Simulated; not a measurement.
# Band gap of CaH2O2 (Portlandite) from density functionals to GW, part 2 of 2

What gap does each level of theory give for CaH2O2 (Portlandite), and in what time?

Density functionals, hybrids and G0W0, plane waves, PAW. Known limits of the many-body steps: finite bands, screening cutoff and k mesh; no spin-orbit coupling in G0W0.

So far. Step 6 (G0W0@PBEsol, 6×6×4 mesh, 351 empty bands, screening to …): Over 20 of 24 irreducible mesh points the G0W0 gap is 6.698 eV, direct, at k = Γ. The PBEsol gap of this run on the mesh is 4.027 eV. The two states that bound the G0W0 gap lie that far apart at the start, so the correction of the gap is 6.698 − 4.027 = +2.671 eV. Step 7 (G0W0@HSE06, 6×6×4 mesh, 163 empty bands, screening to …): Over 20 of 24 irreducible mesh points the G0W0 gap is 7.459 eV, direct, at k = Γ.

In doubt: masses and optical values from hybrid runs of this build are listed as unsure (step 7), which bears on the screening that GW takes from such a start.

### 8. G0W0@LDA, 6×6×4 mesh, 163 empty bands, screening to 120 eV

This step: G0W0 on LDA, plane waves, PAW.

File input.yaml:

```yaml
crystal:
  lattice:
    - [3.589, 0.0, 0.0]
    - [-1.7945, 3.1081651742, 0.0]
    - [0.0, 0.0, 4.911]
  atoms:
    - { symbol: Ca, position: [0.0, 0.0, 0.0] }
    - { symbol: H, position: [0.3333333333, 0.6666666667, 0.5697504016] }
    - { symbol: H, position: [0.6666666667, 0.3333333333, 0.4302495984] }
    - { symbol: O, position: [0.3333333333, 0.6666666667, 0.7682643583] }
    - { symbol: O, position: [0.6666666667, 0.3333333333, 0.2317356417] }
kpoints:
  mp_grid: { grid: [6, 6, 4] }
hamiltonian:
  xc: lda
scf:
  occupations: { method: fixed }
gw:
  n_empty_bands: 163
  ecut_chi: 120
  qp_bands: [v2, c2]
  qp_kpoints: band_edges
  screening: { model: contour_deformation }
```

Run with:

```console
> dft run input.yaml --threads 3 --pin off --max-ram 92160MiB --backend cuda --events-out ev --progress --plain --runs-dir out --devices 1 --max-vram 13GiB
```

Numbers of over 12 decimals in the logs are rounded to 6 here.

The program printed:

```text
GPUs: using 1 of 1 available (devices: 1).
[...]
GPU FFT provider: cuFFT
GPU libraries: cuBLAS 13.8.2, cuFFT 12.4.0, cuSOLVER 12.3.4
Crystal: 5 atoms, lattice volume = 54.783 Å³
Basis set: ecut = 420 eV, 1055 PW (Γ)
Bands: 17, of which v1, the nominal top of the filled ones, is band 12 counted from 1 (11 counted from 0)
Symmetry: 12 space group operations
[...]
k-points: 24 of 144
[...]
2    11      2.3351   -25.8766     4.4509   -20.1160  0.7664     0.9998     1.0253  root
[...]
22    11      1.3510   -24.2245     4.3544   -18.4766  0.7639    -0.0759    -0.0425  root
    22    12      2.1005   -25.4755     4.4314   -19.6902  0.7665     0.7183     0.7466  root
    22    13      9.6371    -6.5527    -4.3801   -13.1216  0.8275    11.8940    11.8259  root
    22    14      9.8389    -7.9377    -4.3567   -14.5117  0.8221    12.1236    12.0562  root
[key lines of the parts left out:]
SCF converged after 7 iterations
Free energy (F): -2918.986145 eV
Fermi energy:    2.528815 eV
```

Elapsed: 34 s, on 1 × NVIDIA H100 80GB HBM3 (shared by 6 runs) with 3 threads of AMD EPYC 7R13 (Zen 3), shared host; peak memory 1.2 GiB.

Numbers from this step:

- bands summed: 175
- RPA ε∞ on this mesh (eigenvalues): 2.507, 2.722, 2.722
- plane waves in the screening matrix: 183
- G0W0 gap over the corrected points: 6.451 eV
- k of the valence top: 0, 0, 0
- k of the conduction bottom: 0, 0, 0
- starting gap on the mesh: 3.890 eV
- Z at the valence top: 0.7678
- Z at the conduction bottom: 0.8483
- least direct G0W0 gap over the corrected points: 6.451 eV

Over 20 of 24 irreducible mesh points the G0W0 gap is 6.451 eV, direct, at k = Γ. The LDA gap of this run on the mesh is 3.890 eV. The two states that bound the G0W0 gap lie that far apart at the start, so the correction of the gap is 6.451 − 3.890 = +2.561 eV. G0W0@LDA against G0W0@HSE06 with 175 bands: 6.451 − 7.459 = −1.008 eV, with the same mesh, files and cutoffs, and both edges at the same k points. The program marks 1 of the 80 corrected levels as in doubt (energies apart), neither edge state among them.

### 9. The ladder

Each gap is the least one over the points named; times are wall times on shared hosts, not benchmarks. A G0W0 time includes the run's own self-consistent start. Runs with listed points see these and the mesh alone, so an edge that moves elsewhere is missed. Rows marked * are further runs, not shown as steps, whose inputs differ from the G0W0 step on the same start in the columns given; solver thresholds can differ too.

```
       level     mesh       files, cutoff  bands summed, screening                            points  gap (eV)  valence top  conduction bottom  least direct gap (eV)   time
         LDA  12×12×6  soft_2 PAW, 420 eV                        -            mesh and listed points     3.890            Γ                  Γ                  3.890  5.5 s
      PBEsol  12×12×6  soft_2 PAW, 420 eV                        -                     mesh and path     4.027            Γ                  Γ                  4.027  9.8 s
       HSE06    6×6×4  soft_2 PAW, 420 eV                        -            mesh and listed points     5.922            Γ                  Γ                  5.922   32 s
        PBE0    6×6×4  soft_2 PAW, 420 eV                        -            mesh and listed points     6.659            Γ                  Γ                  6.659   27 s
G0W0@PBEsol*    6×6×4  soft_2 PAW, 420 eV                69, 60 eV  20 of 24 irreducible mesh points     6.343            Γ                  Γ                  6.343   18 s
G0W0@PBEsol*    6×6×4  soft_2 PAW, 420 eV              175, 120 eV  20 of 24 irreducible mesh points     6.525            Γ                  Γ                  6.525   37 s
 G0W0@PBEsol    6×6×4  soft_2 PAW, 420 eV              363, 200 eV  20 of 24 irreducible mesh points     6.698            Γ                  Γ                  6.698   59 s
G0W0@PBEsol*    6×6×2  soft_2 PAW, 420 eV              175, 120 eV  13 of 14 irreducible mesh points     6.513            Γ                  Γ                  6.513   16 s
  G0W0@HSE06    6×6×4  soft_2 PAW, 420 eV              175, 120 eV  20 of 24 irreducible mesh points     7.459            Γ                  Γ                  7.459   55 s
    G0W0@LDA    6×6×4  soft_2 PAW, 420 eV              175, 120 eV  20 of 24 irreducible mesh points     6.451            Γ                  Γ                  6.451   34 s
```

### 10. What came out

```json
{
 "LDA, over mesh and listed points": "3.890 eV",
 "PBEsol, over mesh and path": "4.027 eV",
 "HSE06, over mesh and listed points": "5.922 eV",
 "PBE0, over mesh and listed points": "6.659 eV",
 "G0W0@PBEsol (363 bands, 6×6×4), over 20 of 24 irreducible mesh points": "6.698 eV",
 "G0W0@HSE06, over 20 of 24 irreducible mesh points": "7.459 eV",
 "G0W0@LDA, over 20 of 24 irreducible mesh points": "6.451 eV",
 "known limits": "finite bands, screening cutoff and k mesh; no spin-orbit coupling in G0W0"
}
```

The rows run from 3.890 eV (LDA) to 7.459 eV (G0W0@HSE06). They differ in mesh, bands and screening cutoff of G0W0 and the points over which the gap was sought as well as in level, so only pairs that share these are like for like. PBEsol against LDA: 4.027 − 3.890 = +0.137 eV, with the same mesh, files and cutoff, and both edges at the same k points. PBE0 against HSE06: 6.659 − 5.922 = +0.737 eV, with the same mesh, files and cutoff, and both edges at the same k points. G0W0@HSE06 against G0W0@PBEsol with 175 bands: 7.459 − 6.525 = +0.934 eV, with the same mesh, files and cutoffs, and both edges at the same k points. G0W0@LDA against G0W0@HSE06 with 175 bands: 6.451 − 7.459 = −1.008 eV, with the same mesh, files and cutoffs, and both edges at the same k points. G0W0@PBEsol (363 bands, 6×6×4) moves the gap of its own start on the mesh by 6.698 − 4.027 = +2.671 eV, between the same two levels. Both edges that PBEsol shows over mesh and path lie at k points where levels were corrected. Levels at other points were not corrected, so a lower G0W0 gap elsewhere in the zone is not ruled out. G0W0@HSE06 moves the gap of its own start on the mesh by 7.459 − 5.922 = +1.537 eV, between the same two levels. Both edges that HSE06 shows over mesh and listed points lie at k points where levels were corrected. Levels at other points were not corrected, so a lower G0W0 gap elsewhere in the zone is not ruled out. G0W0@LDA moves the gap of its own start on the mesh by 6.451 − 3.890 = +2.561 eV, between the same two levels. Both edges that LDA shows over mesh and listed points lie at k points where levels were corrected. Levels at other points were not corrected, so a lower G0W0 gap elsewhere in the zone is not ruled out. For G0W0@PBEsol: from 69 bands and 60 eV to 363 bands and 200 eV the gap moves by 6.698 − 6.343 = +0.355 eV (rung by rung 6.343, 6.525, 6.698 eV); bands and screening cutoff rise together, so their parts are not told apart. A line in one over the bands through the two highest rungs gives 6.698 + (6.698 − 6.525) × 175 / (363 − 175) = 6.859 eV, and through the pair below 6.525 + (6.525 − 6.343) × 69 / (175 − 69) = 6.643 eV. The two differ by 0.216 eV, not under the 0.030 eV asked, so the law does not hold well over these rungs and the limit is not known. The other G0W0 rows are shown at one basis each (175 bands), so their distance from the limit is not known here. With the 6×6×2 mesh in place of the 6×6×4 mesh and all else as in the G0W0@PBEsol row with 175 bands, the gap differs by 6.513 − 6.525 = −0.012 eV, and that of the start by 4.028 − 4.027 = +0.001 eV. For G0W0@LDA: the program marks 1 of the 80 corrected levels as in doubt (energies apart), neither edge state among them. The G0W0 runs are scalar-relativistic. G0W0@PBEsol runs of this series with other atomic data on the same mesh, not shown as steps, give 6.535 eV (hard PAW, 930 eV, 175 bands, screening to 120 eV; the table's row with the same empty bands and screening cutoff has 6.525 eV); where bands and cutoffs differ too, the part of the files is not isolated.

[Paths, hosts, dates, memory and timing lines, banners, echoed tables and standing remarks are left out of the program output.]

[Logs are printed without paths, hosts, clocks, repeated set-up lines and the standing remarks that a program may print on its own settings, such as how far it seeks lower states.]

[Runs of the session that timed out or met a known fault of the program may be left out.]

[Cells called generated may have been cut or substituted from an entry of the Crystallography Open Database or the Materials Project.]

[Hosts, paths, dates, database ids (printed as entryN), source tags and the programs' standing remarks are cut or masked in the printed files.]

[Where an RPA ε∞ is given, it is that of the G0W0 mesh and is not shown converged in it. Names of k-points follow the symmetry that the program found, which can be lower than the space group named. Band edges on a path are those of the sampled points; other points can move an edge, and change direct to indirect where valleys lie close.]

[Hybrid gaps are those of their k-mesh and are not shown converged in it.]
